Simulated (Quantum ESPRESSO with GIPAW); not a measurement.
# From a shielding tensor to span, skew and asymmetry: 67Zn in ZnO (zincite)

A GIPAW calculation (PBE, plane-wave PAW, Quantum ESPRESSO with GIPAW in a patched development version; no macroscopic shape term) gives this shielding tensor, in ppm and Cartesian axes, for one Zn site of ZnO (zincite) (atom 1; ZnO4; site symmetry 3m):

```
   1457.42        0.00        0.00
      0.00     1457.42        0.00
      0.00        0.00     1412.80
```

The cell is the P6_3mc form of a database entry, atoms relaxed, static and at 0 K.

**Task.** Find the isotropic shielding, the principal values, span and skew, and the reduced anisotropy and asymmetry.

1. The isotropic value is a third of the trace: (1457.42 + 1457.42 + 1412.80) / 3 = 1442.5 ppm.

2. Line positions depend to first order on the symmetric part alone, (σ + σᵀ)/2, which here differs from the tensor by rounding at most. Less the isotropic value it is

```
     14.87        0.00        0.00
      0.00       14.87        0.00
      0.00        0.00      -29.75
```

3. For this traceless matrix D, let p = tr(D²)/6 = 221.2 and q = det(D)/2 = -3290. With φ = arccos(q / p^(3/2)) / 3 = 60.00°, the eigenvalues are 2√p cos(φ + 120°·m): 14.9, 14.9 and -29.7. So σ11 = 1412.8, σ22 = 1457.4 and σ33 = 1457.4 ppm.

4. Span Ω = σ33 − σ11 = 44.6 ppm. Skew κ = 3(σ_iso − σ22)/Ω = -1.00.

5. In the Haeberlen order, zz is the value farthest from σ_iso (1412.8), yy the nearest (1457.4). The reduced anisotropy is σ_zz − σ_iso = -29.7 ppm and η = (σ_yy − σ_xx)/(σ_zz − σ_iso) = 0.00. η = 0 and κ = ±1 follow from the axis through the site.

6. From the shielding alone, a static powder pattern of a rigid site is 44.6 ppm wide, with its peak 0.0 ppm from the most shielded edge; the quadrupolar coupling of this nucleus reshapes it and can swamp it.

Wall times in the study that this comes from, which may hold more runs than are used here (PBE, ZnO, 4 atoms, k-mesh 12×12×7, cutoff 55 Ry), all on 4 MPI ranks of Arm Neoverse V2, shared host:

| program | run | wall time |
| --- | --- | --- |
| Quantum ESPRESSO's pw.x | SCF | 55 s |
| Quantum ESPRESSO's gipaw.x | NMR shieldings | 7.3 min |

Each time is that of one step. Some steps read the files of earlier runs, which need not all be listed here.

[Banner, clock, file and message-heading lines were taken out of the pw.x and gipaw.x logs.]

[Logs are printed without paths, hosts, clocks, repeated set-up lines and the standing remarks that a program may print on its own settings, such as how far it seeks lower states.]

[Hosts, paths, dates, database ids (printed as entryN), source tags and the programs' standing remarks are cut or masked in the printed files.]

[This study's Quantum ESPRESSO runs used a patched development version (8.0dev).]
